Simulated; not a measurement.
# C (Fd-3m): Pt_C, q = 0, part 2 of 2

Aim: the structure, spin and electronic states of Pt_C in C (Fd-3m) with charge 0. The model is a cell of 128 host atoms with 1 C taken out and 1 Pt put in.

Plane-wave PAW DFT, PBEsol; relaxation and single points of a defect supercell.

So far: The starting structure; Relaxing the atoms, PBEsol.

## Step 3: Levels and charges at this geometry

Level of this step: plane-wave PAW DFT, PBEsol; single point of a neutral defect supercell on the structure relaxed with PBEsol; PAW set soft_1.

The relaxed structure is kept and the sampling changed to a 2×2×2 shifted mesh. This run also reports how far each state near the gap is spread, and the spin density at the nuclei.

The sampling is now a 2×2×2 shifted mesh.

File q0_M2.point/input.yaml:

```yaml
crystal:
  checkpoint: "../q0_M2.relax.run"
  host: checkpoint
basis:
  ecutwfc: 420
  xc_grid: 2
hamiltonian:
  xc: pbesol
  pseudopotentials: { kind: paw, paw: { folder: soft_1 }, xc_functional: pbe }
kpoints:
  mp_grid: { grid: [2, 2, 2], shift: [0.5, 0.5, 0.5] }
magnetization:
  spin_polarized: true
  initial_magnetization: 2
  spin_locking: { lock_magnetization: hard }
scf:
  occupations: { method: fermi_dirac, width: 0.01 }
  max_iter: 80
output:
  forces: true
  eigenvalues: true
  charged_corrections:
    epsilon: 5.87
    static_epsilon: 5.87
    defect_position: [0.5, 0.5, 0.5]
  eigenstates: { localisation: true }
  populations: true
  efg: {}
  band_densities: [{ bands: [v1, v1] }, { bands: [c1, c1] }]
  write_density: true
  write_potential: true
  volumetric_format: npy
checkpoint:
  read: "../q0_M2.relax.run"
  write: "../q0_M2.point.run"
  compress: false
  write_wavefunctions: false
  write_every: 100000
```

On the command line:

```bash
dft run input.yaml --threads 4 --pin off --max-ram 7536MiB --backend cpu --events-out ev --progress --plain --runs-dir out
```

Numbers of over 12 decimals in the logs are rounded to 6 here.

What it wrote:

```text
[...]
crystal.checkpoint: the structure is that of <dir>, a `relax` run, at its step 30: its result, under pbesol at a charge of 0 e; 128 atoms read, 0 with a starting moment; crystal.structure_sha256 for this input is
Pt: output.efg is read without spin–orbit coupling, which moves field gradients at and beside such atoms by some per cent and up to a factor of two; PAW files take it under magnetization.noncollinear and magnetization.spin_orbit
[...]
Crystal: 128 atoms, lattice volume = 718.100 Å³
Basis set: ecut = 420 eV, 14163 PW (Γ), exchange–correlation on 144×144×144 points (8 copies of the dense FFT grid, shifted against one another)
Bands: 392, of which v1, the nominal top of the filled ones, is band 263 counted from 1 (262 counted from 0)
Symmetry: 1 space group operations
[...]
k-points: 4 of 8 (time reversal used)
[...]
Starting moments: Σ|m| = 2 μB on 128 of 128 sites; this step starts from the density that it was given
[...]
SCF iter   1: F=—  HF=-43699.284387 eV  |F-HF|=—  |Δ(HF+E_count)|=         —  Δρ=3.12e-3 (↑3.12e-3 ↓1.31e-3)  dr2=9.50e-2  dr2_m=1.48e-2  M=2.000 μB ∫|m|=2.081 μB  β_m=0.30  ethr=1.85e-5  ⟨swp⟩=10.1  Hψ=21561  notcnv=0  defer=4
[...]
spin=Collinear: Kerker preconditioning applied to the charge; magnetization (m = ρ↑ − ρ↓) channel mixes plain (no charge-response kernel on spin).
SCF iter   2: F=—  HF=-43699.278163 eV  |F-HF|=—  |Δ(HF+E_count)|=   6.22e-3  Δρ=1.99e-3 (↑1.99e-3 ↓9.88e-4)  dr2=4.27e-2  dr2_m=6.21e-3  M=2.000 μB ∫|m|=2.079 μB  β_m=0.57  ethr=1.81e-5  ⟨swp⟩=2.1  Hψ=3646  notcnv=0  defer=13
[...]
SCF iter   9: F=-43699.271246 eV  HF=-43699.271246 eV  |F-HF|=2.15e-9  |Δ(HF+E_count)|=   3.26e-9  Δρ=3.78e-7 (↑3.20e-7 ↓3.78e-7)  dr2=3.51e-9  dr2_m=1.20e-10  M=2.000 μB ∫|m|=2.073 μB  ethr=3.69e-12  ⟨swp⟩=7.0  Hψ=13252  notcnv=0
SCF 1 converged in 9 iterations: F = -43699.271246 eV  dr2 = 3.51e-9
[...]
SCF converged after 9 iterations
Stability checked in part: among states of this total moment the steps that led to this state did not find it unstable. No probe was made; neither looks for a lower state of another moment (fixed_total_moment; see scf.lower_state_search)
Magnetization: 2.0000 μB (264.0000 up, 262.0000 down)
Absolute magnetization: 2.0752 μB (∫|ρ↑−ρ↓|, with the PAW one-centre terms)
[...]
Per-site moments (μB) at R_I (Å): [(-8.341231315487733e-5, 0.634245), (0.000503306, 0.633885), (5.3711081331040374e-5, 0.633518), [... 125 left out ...]
Free energy (F): -43699.271246 eV
[...]
Internal energy: -43699.267430 eV  (E = F + TS)
E sigma→0 (E₀):  -43699.269338 eV
Entropy (-TS):   -0.003816 eV (-0.030 meV/atom)
Fermi energy:    16.575406 (↑ 16.603636, ↓ 15.076426) eV
[...]
--- Forces (eV/Å), atoms counted from 1 ---
  atom   1  C      0.03538295     0.03291647     0.03354596
  atom   2  C     -0.04646845    -0.02948879    -0.03012009
  [... 51 atoms left out ...]
  atom  54  C     -0.42130140     0.28076864     0.29832371
  [... 22 atoms left out ...]
  atom  77  C     -0.00012661     0.05741488     0.03327232
  atom  78  C      0.26392336     0.06362471    -0.27510306
  atom  79  C     -0.24594306     0.15451566    -0.05262556
  [... 3 atoms left out ...]
  atom  83  C     -0.00497239     0.03097169     0.06333650
  atom  84  C      0.27360134    -0.28417258     0.06030365
  atom  85  Pt     0.07898658     0.08503012     0.08107680
  atom  86  C     -0.07828542    -0.07340522    -0.08044214
  [... 4 atoms left out ...]
  atom  91  C     -0.24817596    -0.04954668     0.15124937
  [... 17 atoms left out ...]
  atom 109  C      0.04993205     0.02758637     0.00982933
  [... 19 atoms left out ...]
  max |Σ_I F_I| component: 2.69e-6 eV/Å
--- PAW observables at the nuclei: V_zz in 10²¹ V/m², potentials from the cell's mean, atoms counted from 1 ---
  [... 106 lines on atoms farther from the defect left out ...]
  atom  54  C  V_zz =    -1.493215   η = 0.2131   by run symmetry: allowed
            electrostatic potential = -420.708368 V   contact ρ = 860.197888 e/Å³   contact ρ_s (e/Å³): all electrons +0.082056, valence +0.320968
  [... 44 lines on atoms farther from the defect left out ...]
  atom  77  C  V_zz =    -0.539462   η = 0.2240   by run symmetry: allowed
[...]
atom  78  C  V_zz =    +0.411664   η = 0.5243   by run symmetry: allowed
[...]
atom  79  C  V_zz =    -0.361548   η = 0.5734   by run symmetry: allowed
[...]
atom  83  C  V_zz =    -0.551536   η = 0.2222   by run symmetry: allowed
[...]
atom  84  C  V_zz =    +0.477669   η = 0.7029   by run symmetry: allowed
[...]
atom  85  Pt V_zz =   +49.913084   η = 0.6711   by run symmetry: allowed
[...]
atom  86  C  V_zz =    -2.133715   η = 0.1014   by run symmetry: allowed
[...]
atom  91  C  V_zz =    -0.373244   η = 0.5492   by run symmetry: allowed
[...]
atom 109  C  V_zz =    -0.506299   η = 0.2668   by run symmetry: allowed
[...]
--- Band table (eV; the first three rows and the last of 8) ---
[...]
[... further k-points left out ...]
--- Löwdin populations: 128 sites ---
  site symbol       q [e]    m [muB]
     0      C      3.9873    -0.0001
     1      C      3.9874     0.0009
  [... 51 atoms left out ...]
    53      C      4.1676     0.3210
  [... 22 atoms left out ...]
    76      C      3.9943     0.0018
    77      C      4.1059     0.1335
    78      C      4.0083     0.0016
  [... 3 atoms left out ...]
    82      C      3.9944     0.0014
    83      C      4.1130     0.1504
    84     Pt     17.0056     0.4262
    85      C      4.2036     0.3833
  [... 4 atoms left out ...]
    90      C      4.0091     0.0009
  [... 17 atoms left out ...]
   108      C      3.9962     0.0015
  [... 19 atoms left out ...]
  spilling = 0.003479 (of n_electrons = 526.000000)
--- Band densities, each state counted as filled ---
  window                                       electrons  max residual (eV)  cut levels
  bands: [v1, v1]                    1.000000 + 1.000000             3.3e-4           0
  bands: [c1, c1]                    1.000000 + 1.000000             3.9e-4           0
```

Wall time 6 min (4 threads of Arm Neoverse V1, shared host); peak memory 5.7 GiB; 22 min of CPU time.

Reading the cycles: dr2 is the Hartree energy of the density residual (eV), the measure of convergence; HF is the Harris–Foulkes estimate of the energy, which meets the free energy F at convergence.

Under PBEsol at a 2×2×2 shifted mesh the largest force component on this structure is 0.42 eV/Å, so it isn't at rest in these settings.

From eigenstates.tsv, first k-point; energies on the run's zero. The participation number counts the atoms that a state is spread over, of 128; bands count from 0.

```csv
spin,band,energy (eV),occupation,participation,largest share on,share
down,256,12.440,1.00,22.1,Pt85,0.19
down,257,12.671,1.00,103.9,Pt85,0.03
down,258,12.684,1.00,97.2,Pt85,0.04
down,259,13.125,1.00,122.9,Pt85,0.01
down,260,13.591,1.00,120.1,Pt85,0.01
down,261,13.594,1.00,120.3,C20,0.01
down,262,16.883,0.00,8.8,Pt85,0.24
down,263,17.024,0.00,8.9,Pt85,0.23
down,264,17.104,0.00,9.6,Pt85,0.24
down,265,18.449,0.00,116.4,C108,0.01
down,266,18.463,0.00,116.7,C53,0.01
up,258,12.656,1.00,112.2,Pt85,0.02
up,259,13.104,1.00,121.2,Pt85,0.01
up,260,13.573,1.00,119.2,Pt85,0.01
up,261,13.580,1.00,119.7,C20,0.01
up,262,16.359,1.00,8.5,Pt85,0.24
up,263,16.597,0.65,9.4,Pt85,0.24
up,264,16.851,0.00,9.3,Pt85,0.24
up,265,18.435,0.00,116.6,C77,0.01
up,266,18.450,0.00,116.6,C53,0.02
up,267,18.480,0.00,118.2,C128,0.02
up,268,18.586,0.00,112.6,C95,0.02
```

Löwdin populations of the atoms near the centre, and their excess over far atoms of the same element, which can also hold differences between inequivalent host sites (the log counts sites from 0):

```csv
atom,distance from the centre (Å),electrons,excess
Pt85,0.06,17.006,-
C78,1.82,4.106,0.118
C84,1.83,4.113,0.125
C86,1.90,4.204,0.216
C54,1.91,4.168,0.180
C79,2.54,4.008,0.021
C91,2.55,4.009,0.022
C109,2.57,3.996,0.009
```

The largest moments in the atoms' spheres: Pt85 0.28, C86 0.15, C54 0.13, C84 0.06, C78 0.05, C118 0.02 μB.

Isotropic hyperfine couplings from the contact spin densities (Fermi contact term with core polarisation, no dipolar part), the largest:

```csv
atom,isotope,distance from the centre (Å),contact spin density (e/Å³),A (MHz)
Pt85,195Pt,0.06,-3.20,-231.4
C118,13C,3.92,0.221,18.4
C22,13C,3.91,0.214,17.8
C88,13C,3.92,0.203,16.9
C94,13C,3.92,0.200,16.6
C24,13C,3.91,0.199,16.6
C30,13C,3.92,0.193,16.0
C114,13C,3.91,0.139,11.6
C102,13C,3.91,0.131,10.9
C82,13C,3.91,0.130,10.8
```

Spin density in the ac plane at fractional y = 0.500, through the centre, with atoms of C and Pt within 0.45 Å of it.

Ten even steps from '_' (-0.01 e/Å³) to '@' (0.22 e/Å³), each cell a mean:
```
________________________________________________________
________________________________________________________
________________________________________________________
______..______________________..________________________
______....____________________....______________________
________________________________________________________
________________________________________________________
____________________........____________________________
____________..__......::::::......__..__________________
______..________..::....----::..--..________..__________
______....______..::..::##++%%--::::..______....________
________..________..::--@@%%@@@@==::..________..________
____________________..==******++++==::__________________
______________________::==++==--====::..________________
________________________..::::....::::..________________
____________________________....::....__________________
________________________________....____________________
________________________________________________________
________________________________________________________
________________________________________________________
______________________________..________________________
________________________________________________________
________________________________________________________
________________________________________________________
```
Columns run along a (10.1 Å), rows up along c (10.1 Å). Atoms in or near the plane, at fractional coordinates: C at (0.00, 0.00), C at (0.00, 0.25), C at (0.00, 0.50), C at (0.00, 0.75), C at (0.25, 0.00), C at (0.25, 0.25), C at (0.24, 0.50), C at (0.24, 0.76), C at (0.50, 0.00), C at (0.50, 0.24), Pt at (0.50, 0.50), C at (0.50, 0.75), C at (0.75, 0.00), C at (0.76, 0.24) and more.

Valence density in the ac plane at fractional y = 0.500, through the centre, with atoms of C and Pt within 0.45 Å of it. It is the smooth field of the valence electrons, not physical close to the nuclei.

Ten steps, logarithmic in the rise over the least value, from '_' (0 e/Å³) to '@' (11 e/Å³), each cell a mean:
```
++++==::::--++++++==::..--++++++==::::--++++++==::::--++
++++==::____--++++==::____--++++==::__..--++++==::__..--
==++==--....::--++==--....::==++==--..__::--++==--..__::
==++++====----====++====----==++++====----====++====----
++++++++++++++++++====++++++++++++==++++++++++++++++++++
++++==--==++++++++==--==++++++++==--==++++++++======++++
++++==::::--++++++--::..--==++++==::::--++++++==::::--++
++++==::__..==++++--..__..::==++==::____--++++==::__..--
==++==--....--======::::::::--======::..::--====--..__::
==++++==----==========++****++==========--====++====----
++++++++++++++++++====**%%@@%%**======++++++++++++++++++
++++======++++++++----++%%@@@@%%**----++++++++======++++
++++==::::==++++++--::--**%%@@@@##--::--==++++==::::--++
++++==::__..--++++==..__--++####**--....--==++==::____--
--++==--..__::======--....::==++==--..__..--====--..__::
====++==------====++==--------======--::----==++==------
++++++++++++++++++++++++++++++++++====++++++++++++++++++
++++======++++++++==--==++++++++++====++++++++======++++
++++==::::--++++++==::::--++++++==----==++++++==::::--++
++++==::____--++++==::__..--++++==::....--++++==::____--
==++==--..__::==++==--..__::==++==--..__::--++==--..__::
====++====----====++==------==++++==------====++====----
++++++++++++++++++++++++++++++++++++++++++++++++++++++++
++++======++++++++==--==++++++++======++++++++======++++
```
Columns run along a (10.1 Å), rows up along c (10.1 Å). Atoms in or near the plane, at fractional coordinates: C at (0.00, 0.00), C at (0.00, 0.25), C at (0.00, 0.50), C at (0.00, 0.75), C at (0.25, 0.00), C at (0.25, 0.25), C at (0.24, 0.50), C at (0.24, 0.76), C at (0.50, 0.00), C at (0.50, 0.24), Pt at (0.50, 0.50), C at (0.50, 0.75), C at (0.75, 0.00), C at (0.76, 0.24) and more.

Electrostatic potential energy in the ac plane at fractional y = 0.500, through the centre, with atoms of C and Pt within 0.45 Å of it. With pseudopotentials it is smooth inside the atoms' cores, unlike the true potential.

Ten even steps from '_' (-50 eV) to '@' (14 eV), each cell a mean:
```
..--##@@@@%%==..::##@@@@%%==..::##@@@@%%==..::##@@@@%%==
##**%%@@@@@@@@##**%%@@@@@@@@##**%%@@@@@@@@##**%%@@@@@@@@
%%####@@@@@@@@@@####@@@@@@@@@@####@@@@@@@@@@####@@@@@@@@
%%**++##@@%%%%%%**++##@@%%%%%%**++**%%%%%%%%**++##@@%%%%
++##****%%++--++##****%%**--==##****%%**==++##****%%**--
__==%%%%%%++____++%%%%@@**..__--%%%%%%**..__==%%%%%%++..
..--##@@@@%%==..==%%@@@@@@++::::##@@@@%%==..::##@@@@%%==
##**%%@@@@@@%%####%%@@@@@@@@%%##%%@@@@@@@@##**%%@@@@@@@@
%%##%%@@@@@@@@%%%%@@@@@@%%@@@@%%##%%@@@@@@@@####@@@@@@@@
%%**++##@@%%%%####%%%%**====**%%####%%%%%%%%**++**%%@@%%
++##****%%++--++##%%%%++____..==%%%%%%**--==##****##**==
__==%%%%%%++__..++@@@@**..______++@@@@**..__--##%%%%**..
..--##@@@@%%--..--%%@@@@++..____--%%@@@@++..::##@@@@%%==
##**%%@@@@@@%%####%%@@@@@@**--::==%%@@@@@@##**%%@@@@@@@@
@@####@@@@@@@@%%##%%@@@@@@@@%%##%%@@@@@@@@@@##%%@@@@@@@@
%%**++##@@@@@@%%**++##@@@@@@@@%%##%%@@@@@@@@**++##@@@@%%
++##****%%**--++##****%%**==**##****%%##==**##****%%**--
__==%%%%%%**..__==%%%%%%++....==####%%**..__==%%%%%%**..
..--##@@@@%%==..--##@@@@%%--..::##@@@@%%==..::##@@@@%%==
##**%%@@@@@@%%##**%%@@@@@@%%**++%%@@@@@@%%**++##@@@@@@@@
@@####@@@@@@@@@@####@@@@@@@@%%##%%@@@@@@@@@@##%%@@@@@@@@
%%**++##@@@@%%%%**++##@@@@%%%%**++##@@@@%%%%**++##%%@@%%
++##****%%**--++##****%%**==++##++**%%**==++##****##**--
__==%%%%%%**..__==%%%%%%++..__==%%%%%%++..__==%%%%%%++..
```
Columns run along a (10.1 Å; values clipped at the 3rd and 97th percentile), rows up along c (10.1 Å). Atoms in or near the plane, at fractional coordinates: C at (0.00, 0.00), C at (0.00, 0.25), C at (0.00, 0.50), C at (0.00, 0.75), C at (0.25, 0.00), C at (0.25, 0.25), C at (0.24, 0.50), C at (0.24, 0.76), C at (0.50, 0.00), C at (0.50, 0.24), Pt at (0.50, 0.50), C at (0.50, 0.75), C at (0.75, 0.00), C at (0.76, 0.24) and more.

From the caveats of place-levels on the PBEsol run of this state at a 2×2×2 shifted mesh, each cut to its opening words:

- charge 0 (2 μB): its moments are held at its close (magnetization.spin_locking), by a field of 0.025 eV a Bohr magneton, and its energy and levels are of the state that this [...]

## Step 4: Summary of results

```yaml
charge: 0
total_moment: 2.00 μB, locked in the input
energy_gained_in_the_first_finished_relaxation_of_this_state_as_set_up: 24.79 eV, from the randomly displaced start
largest_displacement_from_the_ideal_sites: 0.37 Å
neighbours_of_pt85: C 1.86, C 1.86, C 1.87, C 1.87, C 2.53, C 2.54, C 2.54, C 2.54, C 2.55, C 2.55, C 2.57, C 2.58 Å
move_of_pt85_off_its_site: 0.06 Å
states_at_the_filling_edge: filled in part
```

In words: At charge 0 the cell relaxes by 24.79 eV from its start (a figure that depends in part on that start) in its first finished relaxation; after the last one (PBEsol) atoms stand up to 0.37 Å from the ideal sites. place-levels (PBEsol) holds charge 0 at 2 μB (lowest) and 0 μB (0.03 eV over the lowest), and puts (+1/0) at 1.96 eV and (0/−1) at 3.26 eV above the valence top, with a gap of 4.02 eV. The energy fell by 24.790 eV from the randomly displaced start; against the sites as typed, C54 ends farthest off, by 0.37 Å, once the mean shift is taken out. Under PBEsol at a 2×2×2 shifted mesh, some levels at the filling edge are filled in part, under a smearing of 0.01 eV. Limits: PBEsol makes the gap too small and tends to spread out bound carriers; spin–orbit coupling, which can matter with heavy atoms, is left out; force components of up to 0.42 eV/Å remain in a run at the final settings.

[Logs are printed without paths, hosts, clocks, repeated set-up lines and the standing remarks that a program may print on its own settings, such as how far it seeks lower states.]

[Hosts, paths, dates, database ids (printed as entryN), source tags and the programs' standing remarks are cut or masked in the printed files.]

[A defect's name tells the site on which it was built; relaxed atoms can leave that site.]

[For some hosts the program warned that the k-mesh of the response run may be too coarse for force constants and the static dielectric constant; such warnings are not shown here.]
